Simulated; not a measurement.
# NaCl: convergence and level of theory in optics, part 2 of 2

How far do the settings move the optical read-outs of NaCl? The cell comes from an older database entry, whose edges can differ from later determinations, mostly by under a per cent.

DFT, PBE, plane-wave PAW, default files, scalar-relativistic, independent-particle optical response without local fields.

So far, electronic dielectric constant ε∞, mean over x, y and z (by symmetry where fewer were run): step 2 (spectrum) 2.76.

The database entry behind the starting cell differs from later determinations by our own check (an axis about 0.4 % short against later determinations), so it need not match the best structure at ambient conditions.

In doubt: masses and optical values from hybrid runs of this build are listed as unsure, which bears on optical spectra.

## 6. Functional r2SCAN

r2SCAN is a meta-GGA; through the kinetic-energy density it tends to open gaps somewhat over a GGA.

This step: DFT, r2SCAN, plane-wave PAW, default files, scalar-relativistic, independent-particle optical response without local fields.

The input, input.yaml:

```yaml
crystal:
  lattice:
    - [0.0, 2.81, 2.81]
    - [2.81, 0.0, 2.81]
    - [2.81, 2.81, 0.0]
  atoms:
    - { symbol: Cl, position: [0.5, 0.5, 0.5] }
    - { symbol: Na, position: [0.0, 0.0, 0.0] }
kpoints:
  mp_grid: { grid: [7, 7, 7] }
scf:
  occupations: { method: fixed }
hamiltonian:
  xc: r2scan
  pseudopotentials: { kind: paw }
output:
  optics:
    e_range: [0, 20]
    de: 0.05
    sigma: 0.15
    nscf_kmesh: { grid: [8, 8, 8] }
    bands: { spectra_wanted_up_to: 20 }
```

Launch:

```bash
$ dft run input.yaml --threads 4 --pin off --max-ram 8192MiB --backend cpu --events-out ev --progress --plain --runs-dir out
```

Numbers of over 12 decimals in the logs are rounded to 6 here.

What it wrote:

```text
[...]
Crystal: 2 atoms, lattice volume = 44.376 Å³
Basis set: ecut = 500 eV, 1139 PW (Γ), exchange–correlation on 120×120×120 points (64 copies of the dense FFT grid, shifted against one another)
Bands: 12, of which v1, the nominal top of the filled ones, is band 8 counted from 1 (7 counted from 0)
[...]
k-points: 20 of 343
[...]
SCF 1 converged in 8 iterations: F = -2576.327406 eV  dr2 = 1.47e-13
[...]
SCF converged after 8 iterations
Free energy (F): -2576.327406 eV
[...]
Fermi energy:    0.758983 eV
[...]
(head of the table of spectra)
# eps_inf(xx yy zz) = 2.583703 2.583703 2.583703
# eps_inf_bands = all
# eps_inf_summed_bands(xx yy zz) = 2.554891 2.554891 2.554891
# eps_inf_completed(xx yy zz) = 2.583703 2.583703 2.583703
# k_sum = mesh_cells
# eps2_relative_error = 0.0006
# eps_inf_relative_error = 0.0039
# f_sum_n_eff(xx yy zz) = 8.539007 8.539007 8.539007 of n_electrons = 16.000000
# f_sum_n_eff_momentum_only(xx yy zz) = 9.187060 9.187060 9.187060
# n_bands = 28
# n_bands_set_by = photon_energy
# valid_up_to_ev = 30.924500
# evaluated_top_ev = 87.950000
# all_electron_strengths = true
# band_completion = completed
# lanczos_steps = 6
# wanted_up_to_ev = 20.000000
# change_inside_cells = 0.0002 (estimated)
```

The job ended after 4.8 s (4 threads of Arm Neoverse V2, shared host; peak memory 0.61 GiB; 17 s of CPU time).

This step gave:

| Item | Value |
| --- | --- |
| electronic dielectric constant ε∞, mean over x, y and z (by symmetry where fewer were run) | 2.584 |
| absorption onset, first axis (α over 10⁴ cm⁻¹, or the direct gap if that lies higher) | 5.942 eV |
| main peak of Im epsilon, first axis | 9.421 eV |
| least direct gap on the mesh | 5.942 eV |
| bands summed | 28 |
| spectra valid up to | 30.92 eV |
| electrons in the f-sum | 8.539 |

The Im ε has structure finer than the step of the table below, so its rows give means over 1 eV, whole bins alone (the curve runs from 0 to 20 eV). Peaks (eV: height): base run 8.8: 4.80, 10.8: 4.83; functional r2SCAN 9.4: 5.39, 11.5: 5.10.

The runs together. The Im ε by photon energy; means over each step:

| photon energy (eV) | base run | functional r2SCAN |
| --- | --- | --- |
| 4 | 0 | 0 |
| 5 | 0.117 | 0 |
| 6 | 0.707 | 0.196 |
| 7 | 1.34 | 0.713 |
| 8 | 3.24 | 1.72 |
| 9 | 4.19 | 3.62 |
| 10 | 3.81 | 3.67 |
| 11 | 4.41 | 3.79 |
| 12 | 2.71 | 4.08 |
| 13 | 1.71 | 2.31 |
| 14 | 0.970 | 1.62 |
| 15 | 0.851 | 0.917 |
| 16 | 0.764 | 0.848 |
| 17 | 0.667 | 0.769 |
| 18 | 0.687 | 0.669 |
| 19 | 0.445 | 0.641 |

ε∞ goes from 2.76 to 2.58, the least direct gap goes from 5.15 to 5.94 eV, the onset goes from 5.15 to 5.94 eV and the main peak goes from 10.8 to 9.42 eV, at 1.6 times the base run's time.

## 7. Static response with local fields, r2SCAN

Perturbation theory gives the static response with local fields and the functional's kernel, and it needs no empty bands.

This step: DFT, r2SCAN, plane-wave PAW, default files, scalar-relativistic, static field response by perturbation theory with local fields.

input.yaml, the sections that differ from step 6:

```yaml
dielectric: {}
# crystal, kpoints, scf, hamiltonian: as in step 6
# output: removed
```

What it wrote:

```text
[...]
Crystal: 2 atoms, lattice volume = 44.376 Å³
Basis set: ecut = 500 eV, 1139 PW (Γ), exchange–correlation on 120×120×120 points (64 copies of the dense FFT grid, shifted against one another)
Bands: 12, of which v1, the nominal top of the filled ones, is band 8 counted from 1 (7 counted from 0)
[...]
k-points: 40 of 343 (irreducible under 8 space group operations, time reversal used)
[...]
SCF 1 converged in 7 iterations: F = -2576.327406 eV  dr2 = 5.93e-11
[...]
DFPT response loops at Γ: preconditioner auto → none (the input reference at scf.mixing.eps_inf says where Resta's filter doesn't serve); β = 0.50; Broyden in place of MSR1
SCF converged after 7 iterations
Free energy (F): -2576.327406 eV
[...]
Fermi energy:    0.758974 eV
[...]
ε∞ (high-frequency dielectric tensor):
[...]
```

Elapsed: 3 s, on 4 threads; peak memory 0.65 GiB; 11 s of CPU time.

Numbers from this step:

```
electronic dielectric constant ε∞, mean over x, y and z (by symmetry where fewer were run) : 2.408
```

ε∞ with local fields:

```
2.41 0.00 0.00
0.00 2.41 0.00
0.00 0.00 2.41
```

Diagonal elements. Born, by row:

| atom | Z*xx (e) | Z*yy (e) | Z*zz (e) |
| --- | --- | --- | --- |
| Cl1 | -1.08 | -1.08 | -1.08 |
| Na2 | 1.08 | 1.08 | 1.08 |

The ε∞ with local fields is isotropic, 2.41.

## 8. Cost and result

Missteps, static runs and runs along another axis are left out of this table.

Times are for 4 threads of Arm Neoverse V2, shared host. The runs compared:

| no. | run | electronic dielectric constant ε∞, mean over x, y and z (by symmetry where fewer were run) | least direct gap on the mesh (eV) | time | memory (GiB) |
| --- | --- | --- | --- | --- | --- |
| 1 | spectrum | 2.759 | 5.149 | 2.9 s | 0.51 |
| 2 | base functional on a coarse mesh, 7×7×7 (k not converged) | 2.714 | 5.149 | 0.94 s | 0.26 |
| 3 | hybrid HSE06 (k not converged) | 2.415 | 6.526 | 2 min | 0.72 |
| 4 | functional LDA | 2.891 | 4.732 | 2.9 s | 0.51 |
| 5 | functional r2SCAN | 2.584 | 5.942 | 4.8 s | 0.61 |

## 9. Results

| Property | Result |
| --- | --- |
| electronic dielectric constant ε∞, mean over x, y and z (by symmetry where fewer were run) (independent particles) | 2.76 |
| absorption onset, first axis (α over 10⁴ cm⁻¹, or the direct gap if that lies higher) | 5.15 eV |
| main peak of Im epsilon, first axis | 10.8 eV |
| electronic dielectric constant ε∞, mean over x, y and z (by symmetry where fewer were run) (static response with local fields, r2SCAN) | 2.41 |

In words: ε∞ moves most in “hybrid HSE06, against base functional on a coarse mesh, 7×7×7” (-11 %), “functional r2SCAN” (-6 %) and “functional LDA” (+5 %). Absorption passes 10⁴ cm⁻¹ from the direct gap on, 5.15 eV, in the ultraviolet, so the visible is passed. Across the runs of step 8 the electronic dielectric constant ε∞, mean over x, y and z (by symmetry where fewer were run) runs from 2.42 (hybrid HSE06 (k not converged)) to 2.89 (functional LDA), while the wall time spans a factor of 129. In the base spectrum excitons and phonon-assisted transitions are missing, and so are local fields; PBE gaps are as a rule too small, which pulls the onset down and ε∞ up. In the base run ε includes the program's bounded estimate of what the bands above those summed add.

[Logs are printed without paths, hosts, clocks, repeated set-up lines and the standing remarks that a program may print on its own settings, such as how far it seeks lower states.]

[Hosts, paths, dates, database ids (printed as entryN), source tags and the programs' standing remarks are cut or masked in the printed files.]
